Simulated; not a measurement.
# Where Sn_Mg puts its levels in the gap of MgO (Fm-3m)

Wanted: the transition levels of a substitutional impurity in MgO (Fm-3m), from a cell of 64 host atoms with 1 Mg taken out and 1 Sn put in.

Program: an electronic-structure code. Level of theory: place-levels on PBEsol runs: charge-transition levels and formation energies with image-charge correction and potential alignment at the atomic sites. Results are calculated unless marked as measured.

**What experiment says.**

For MgO, rocksalt (bulk crystal), “Electronic structure of alkaline earth and post-transition metal oxides” (2009, arxiv:0908.1581) quotes earlier work: band gap (literature experimental gap) 7.83 eV [Literature value based on experiment; other listed experimental values range from 7.7 to …].

## (1) Set-up

The cell holds 64 atoms: 31 Mg, 32 O and 1 Sn. Cell: a = 8.428 Å, b = 8.428 Å, c = 8.428 Å, α = 90.0°, β = 90.0°, γ = 90.0°. It derives from MgO (space group Fm-3m). Nearest the centre at fractional (0.500, 0.500, 0.500): Sn57 at 0.00 Å, O31 at 2.11 Å, O61 at 2.11 Å, O53 at 2.11 Å, O63 at 2.11 Å, O62 at 2.11 Å, O46 at 2.11 Å, Mg12 at 2.98 Å.

Structure file:

```xyz
64
Lattice="8.4280 0.0000 0.0000 0.0000 8.4280 0.0000 0.0000 0.0000 8.4280" Properties=species:S:1:pos:R:3 pbc="T T T"
Mg    0.0000    0.0000    0.0000
Mg    0.0000    2.1070    2.1070
Mg    2.1070    0.0000    2.1070
Mg    2.1070    2.1070    0.0000
O     0.0000    0.0000    2.1070
O     0.0000    2.1070    0.0000
O     2.1070    0.0000    0.0000
O     2.1070    2.1070    2.1070
Mg    0.0000    0.0000    4.2140
Mg    0.0000    2.1070    6.3210
Mg    2.1070    0.0000    6.3210
Mg    2.1070    2.1070    4.2140
O     0.0000    0.0000    6.3210
O     0.0000    2.1070    4.2140
O     2.1070    0.0000    4.2140
O     2.1070    2.1070    6.3210
Mg    0.0000    4.2140    0.0000
Mg    0.0000    6.3210    2.1070
Mg    2.1070    4.2140    2.1070
Mg    2.1070    6.3210    0.0000
O     0.0000    4.2140    2.1070
O     0.0000    6.3210    0.0000
O     2.1070    4.2140    0.0000
O     2.1070    6.3210    2.1070
Mg    0.0000    4.2140    4.2140
Mg    0.0000    6.3210    6.3210
Mg    2.1070    4.2140    6.3210
Mg    2.1070    6.3210    4.2140
O     0.0000    4.2140    6.3210
O     0.0000    6.3210    4.2140
O     2.1070    4.2140    4.2140
O     2.1070    6.3210    6.3210
Mg    4.2140    0.0000    0.0000
Mg    4.2140    2.1070    2.1070
Mg    6.3210    0.0000    2.1070
Mg    6.3210    2.1070    0.0000
O     4.2140    0.0000    2.1070
O     4.2140    2.1070    0.0000
O     6.3210    0.0000    0.0000
O     6.3210    2.1070    2.1070
Mg    4.2140    0.0000    4.2140
Mg    4.2140    2.1070    6.3210
Mg    6.3210    0.0000    6.3210
Mg    6.3210    2.1070    4.2140
O     4.2140    0.0000    6.3210
O     4.2140    2.1070    4.2140
O     6.3210    0.0000    4.2140
O     6.3210    2.1070    6.3210
Mg    4.2140    4.2140    0.0000
Mg    4.2140    6.3210    2.1070
Mg    6.3210    4.2140    2.1070
Mg    6.3210    6.3210    0.0000
O     4.2140    4.2140    2.1070
O     4.2140    6.3210    0.0000
O     6.3210    4.2140    0.0000
O     6.3210    6.3210    2.1070
Sn    4.2140    4.2140    4.2140
Mg    4.2140    6.3210    6.3210
Mg    6.3210    4.2140    6.3210
Mg    6.3210    6.3210    4.2140
O     4.2140    4.2140    6.3210
O     4.2140    6.3210    4.2140
O     6.3210    4.2140    4.2140
O     6.3210    6.3210    6.3210
```

Known beforehand: the electronic dielectric constant, 3.25, and the static one, 10.36, from a response run on this crystal (DFPT, PBEsol) at that run's own cell.

The cell's shortest repeat is 8.4 Å.

## (2) The runs of each charge state

Levels follow from differences of total energies between charge states, each relaxed by itself.

Random displacements of about 0.05 Å break the site symmetry at the start, so that the relaxation can reach a distorted minimum if there is one. Forces are taken at the zone centre alone. The cell holds 1 electron fewer than the neutral one, with a uniform background that keeps it neutral on the whole. The electron count is odd, so at least one spin is unpaired; this run locks the moment at 1 μB.

The sampling was tested on the host first: at the k-points planned (1x1x1 Gamma-centred) its energy lies 0.010 eV an atom from the dense-mesh value, under the bound of 0.02 eV set for this test; that bounds the host's error, not the defect's.

One state's input; the others differ in charge, spin, start and seed, and in occupations where the table says so.

The input, qp1_M1.relax_smeared/input.yaml:

```yaml
crystal:
  lattice:
    - [4.21398647, 0.0, 0.0]
    - [0.0, 4.21398647, 0.0]
    - [0.0, 0.0, 4.21398647]
  atoms:
    - { symbol: Mg, position: [0.0, 0.0, 0.0] }
    - { symbol: Mg, position: [0.0, 0.5, 0.5] }
    - { symbol: Mg, position: [0.5, 0.0, 0.5] }
    - { symbol: Mg, position: [0.5, 0.5, 0.0] }
    - { symbol: O, position: [0.0, 0.0, 0.5] }
    - { symbol: O, position: [0.0, 0.5, 0.0] }
    - { symbol: O, position: [0.5, 0.0, 0.0] }
    - { symbol: O, position: [0.5, 0.5, 0.5] }
  supercell: [2, 2, 2]
  defects: [{ substitution: { at: 56, symbol: Sn } }]
total_charge: 1
basis:
  ecutwfc: 420
  xc_grid: 2
hamiltonian:
  xc: pbesol
kpoints:
  mp_grid: { grid: [1, 1, 1] }
magnetization:
  spin_polarized: true
  initial_magnetization: 1
  spin_locking: { lock_magnetization: hard }
scf:
  occupations: { method: fermi_dirac, width: 0.01 }
  max_iter: 80
output:
  forces: true
  charged_corrections: { epsilon: 3.25, static_epsilon: 10.36 }
relax:
  f_tol: 0.01
  max_steps: 80
  random_displacement: { amplitude: 0.05, seed: 6184 }
checkpoint:
  write: "../qp1_M1.relax_smeared.run"
  compress: false
  write_wavefunctions: true
  write_every: 100000
```

Command:

```
> dft run input.yaml --threads 4 --pin off --max-ram 9420MiB --backend cpu --events-out ev --progress --plain --runs-dir out
```

The run of this state that the levels use, under PBEsol:

The input, qp1_M1.point/input.yaml:

```yaml
crystal:
  checkpoint: "../qp1_M1.relax_smeared.run"
  host: checkpoint
total_charge: 1
basis:
  ecutwfc: 420
  xc_grid: 2
hamiltonian:
  xc: pbesol
kpoints:
  mp_grid: { grid: [1, 1, 1] }
magnetization:
  spin_polarized: true
  initial_magnetization: 1
  spin_locking: { lock_magnetization: hard }
scf:
  occupations: { method: fermi_dirac, width: 0.01 }
  max_iter: 80
output:
  forces: true
  eigenvalues: true
  charged_corrections:
    epsilon: 3.25
    static_epsilon: 10.36
    defect_position: [0.5, 0.5, 0.5]
  eigenstates: { localisation: true }
  populations: true
  efg: {}
  band_densities: [{ bands: [v1, v1] }, { bands: [c1, c1] }]
  write_density: true
  write_potential: true
  volumetric_format: npy
checkpoint:
  read: "../qp1_M1.relax_smeared.run"
  write: "../qp1_M1.point.run"
  compress: false
  write_wavefunctions: false
  write_every: 100000
```

Relaxations under PBEsol at the zone centre alone; times on 4 threads of Arm Neoverse V1, shared host:

```csv
charge,moment (μB),occupations,outcome,steps,largest displacement against the far atoms (Å),time
0,0,fermi-dirac,converged,6,0.15,24 s
+1,1,fermi-dirac,converged,5,0.07,37 s
```

Single points under PBEsol at the zone centre alone; times on 4 threads of Arm Neoverse V1, shared host:

| charge | moment (μB) | occupations | outcome | time |
| --- | --- | --- | --- | --- |
| 0 | 0 | fermi-dirac | converged | 4.3 s |
| +1 | 1 | fermi-dirac | converged | 15 s |

Distances (Å) from Sn57 to the nearest atoms after relaxation with PBEsol:

```
charge  moment (μB)      1.      2.      3.      4.      5.      6.
     0            0  O 2.26  O 2.26  O 2.26  O 2.26  O 2.26  O 2.26
    +1            1  O 2.16  O 2.16  O 2.16  O 2.16  O 2.16  O 2.16
```

## (3) Levels against the band edges, PBEsol

A charged cell interacts with its images and the background, and its potential has another zero than the host's. place-levels removes the first by a point-charge model, screened by the static dielectric constant since the ions have relaxed around the charge, and the second by comparing potentials at atoms far from the defect.

The host is a run of the defect-free crystal in the same cutoffs, grids and k-points, so that basis and sampling errors cancel in part in the differences. The host is run in a cell of 8 atoms on a matching mesh. Its band edges are searched through the zone by a band path, so the gap is smaller than, or equal to, that on the mesh. Chemical potentials are energies per atom of Mg (hcp) and Sn (alpha-Sn (diamond)), run with the same functional and cutoff.

The input, levels.point.yaml:

```yaml
host:
  run: host.point.run
states: [q0.point.run, qp1_M1.point.run]
geometry_from:
  q0.point.run: q0.relax_smeared.run
  qp1_M1.point.run: qp1_M1.relax_smeared.run
chemical_potentials:
  Mg:
    energy: -1912.053531
    dataset: "<sha256 of the dataset>"
  Sn:
    energy: -5949.752393
    dataset: "<sha256 of the dataset>"
epsilon: 3.25
static_epsilon: 10.36
vertical:
  - { from: qp1_M1.point.run, to: qp1_M1.point_neutral.run }
```

Command:

```
> dft place-levels levels.point.yaml -- --threads 4 --pin off --max-ram 9420MiB
```

Numbers of over 12 decimals in the logs are rounded to 6 here.

The program printed:

```text
[... repeated set-up lines and file paths are left out, and long positions are rounded to six places ...]
(+1/0) 2.885 eV above the valence edge, 1.725 eV under the conduction edge
formation energy of charge +1: +3.056 eV with the Fermi level at the valence edge
formation energy of charge 0: +5.941 eV with the Fermi level at the valence edge
vertical +1 to 0: no energy, since no alignment is typed
  the change from vertical[0].from (qp1_M1.point.run) to vertical[0].to (qp1_M1.point_neutral.run): by its spins about the atoms it stands at 0.501 0.500 0.500, with an rms radius of about 2.8 Å (1.6 1.6 1.6 Å across the planes of the cell's vectors); [...]
  edges by pbesol, gap 4.610 eV; the host is sampled to repeats of 8.43 Å
  the defect's cells are sampled to repeats of 8.43 Å, like sampling
  charge +1: -83269.9185 eV with its correction of +0.587 eV, at epsilon 10.36, aligned at sites: +0.3529 eV, mean over 37 atomic sites at or beyond 4.21 Å from the defect at [0.5000, 0.5000, 0.5000], with +0.000000 for the charge's moments and without [...]
  charge 0: +0.000 eV for its dipole among its images, +0.000 omitted
  of states[1] (qp1_M1.point.run): it parts from the run at its places by a charge that spreads by about 1.6 Å along one vector (1.5 Å or more is wide), by the spins about the atoms, where the cell does not tell a trapped carrier from a band state. [...]
  of states[0] (q0.point.run): its only k-point is the zone centre, where a defect's energies can be off by tenths of an eV or more: see "From the zone centre to a mesh" in the quickstart
  of vertical[0].from (qp1_M1.point.run): its only k-point is the zone centre, where a defect's energies can be off by tenths of an eV or more: see "From the zone centre to a mesh" in the quickstart; [...]
  of vertical[0].to (qp1_M1.point_neutral.run): its only k-point is the zone centre, where a defect's energies can be off by tenths of an eV or more: see "From the zone centre to a mesh" in the quickstart
```

The job ended after 0.22 s (4 threads of Arm Neoverse V1, shared host).

Levels between the charges placed, in eV above the valence top:

```csv
,gap (eV),(+1/0)
PBEsol,4.61,2.88
```

Corrections by state:

```
charge  moment (μB)  image terms and alignment (eV)  band filling (eV)  ε used  over the lowest of its charge, as the program ranks them, band filling apart (eV)
    +1          1.0                           0.587                  -   10.36                                                                              0.000
     0          0.0                           0.000                  -       -                                                                              0.000
```

The charged structures listed were also run neutral, and place-levels reads from each pair, by the potential or the spins, how wide the charge is by which they differ; that can be the carrier of either run.

| charge | rms radius (Å) | spread where it is widest against the cell (Å) | wide from (Å) | reading |
| --- | --- | --- | --- | --- |
| +1 | 2.8 | 1.62 | 1.46 | wide |

The neutral runs of these pairs need not share the spin of the lowest neutral state, and very wide values only mean spread over the cell.

From the program's caveats on the states, each cut to its opening words:

- charge +1 (1 μB): it parts from the run at its places by a charge that spreads by about 1.6 Å along one vector (1.5 Å or more is wide), by the spins about the atoms, where the [...]
- charge +1 (1 μB), 0: its only k-point is the zone centre, where a defect's energies can be off by tenths of an eV or more

The host's formation energy from the elements is -2.768 eV per atom; it sets how far the chemical potentials can move.

Limit set by the element alone; other compounds of these elements are not counted. Chemical potentials from the elements' reference states: Mg 0.00 eV, O -5.54 eV, Sn 0.00 eV. Formation energies (Mg-rich), with the Fermi level at the valence top and at the conduction bottom (gap 4.61 eV):

```csv
charge,at valence top (eV),at conduction bottom (eV),correction included (eV)
+1,3.06,7.67,0.59
0,5.94,5.94,0.00
```

```tsv
Fermi level (eV)	lowest formation energy (eV)
0.00	3.06
0.42	3.47
0.84	3.89
1.26	4.31
1.67	4.73
2.09	5.15
2.52	5.57
2.93	5.94
3.35	5.94
3.77	5.94
4.19	5.94
4.61	5.94
```

Limit set by the element alone; other compounds of these elements are not counted. Chemical potentials from the elements' reference states: O 0.00 eV, Mg -5.54 eV, Sn 0.00 eV. Formation energies (O-rich), with the Fermi level at the valence top and at the conduction bottom (gap 4.61 eV):

```
charge  at valence top (eV)  at conduction bottom (eV)  correction included (eV)
    +1                -2.48                       2.13                      0.59
     0                 0.41                       0.41                      0.00
```

```
Fermi level (eV)  lowest formation energy (eV)
            0.00                         -2.48
            0.42                         -2.06
            0.84                         -1.64
            1.26                         -1.22
            1.67                         -0.80
            2.09                         -0.39
            2.52                          0.04
            2.93                          0.41
            3.35                          0.41
            3.77                          0.41
            4.19                          0.41
            4.61                          0.41
```

## (4) Outcome

| Item | Value |
| --- | --- |
| gap of the host | 4.61 eV (PBEsol) |
| level (plus 1/0) | 2.88 eV above the valence top |
| lowest of the charges placed, just above the valence top (0.02 eV) | +1 |
| lowest of the charges placed, just below the conduction bottom (0.02 eV) | 0 |
| lowest formation energy at mid-gap of the charges run, Mg-rich | 5.36 eV |
| lowest formation energy at mid-gap of the charges run, O-rich | -0.17 eV |

In words: Of the charges placed (0 and +1), the lowest changes at 2.88 eV (+1/0) above the valence top, in a gap of 4.61 eV. Charges above +1 and below 0 were not placed, so these runs say nothing of levels that involve them. States placed: +1 at 1 μB; 0 at 0 μB. Other spin states or structures, where not listed, weren't placed. Sn is taken at its element; compounds, which aren't counted here, bound the chemical potentials and would shift these formation energies. Keep in mind: sampling at the zone centre alone can move energies of charged and open-shell states by tenths of an eV or more in cells of this size; the images are only 8.4 Å apart; PBEsol makes the gap too small and tends to spread out bound carriers; where a gas molecule sets a chemical potential or the host's formation energy, its binding is uncorrected; spin–orbit coupling, which can matter with heavy atoms, is left out.

Calculation against experiment:

| quantity | measured | PBEsol |
| --- | --- | --- |
| band gap (least gap of the host) (eV) | 7.83 | 4.61 (-3.22 eV) |

Measured values from arxiv:0908.1581 (2009).

**Verdict.** The band gap is off by -3.22 eV: a clear miss. Local and semilocal functionals usually give gaps below the measured ones. Zero-point and thermal motion shift the measured gap.

[Logs are printed without paths, hosts, clocks, repeated set-up lines and the standing remarks that a program may print on its own settings, such as how far it seeks lower states.]

[Hosts, paths, dates, database ids (printed as entryN), source tags and the programs' standing remarks are cut or masked in the printed files.]

[Where a table of states has a column of steps, it counts the stored structures, which are thinned; the runs took as many ionic steps or more.]

[A defect's name tells the site on which it was built; relaxed atoms can leave that site.]

[For some hosts the program warned that the k-mesh of the response run may be too coarse for force constants and the static dielectric constant; such warnings are not shown here.]
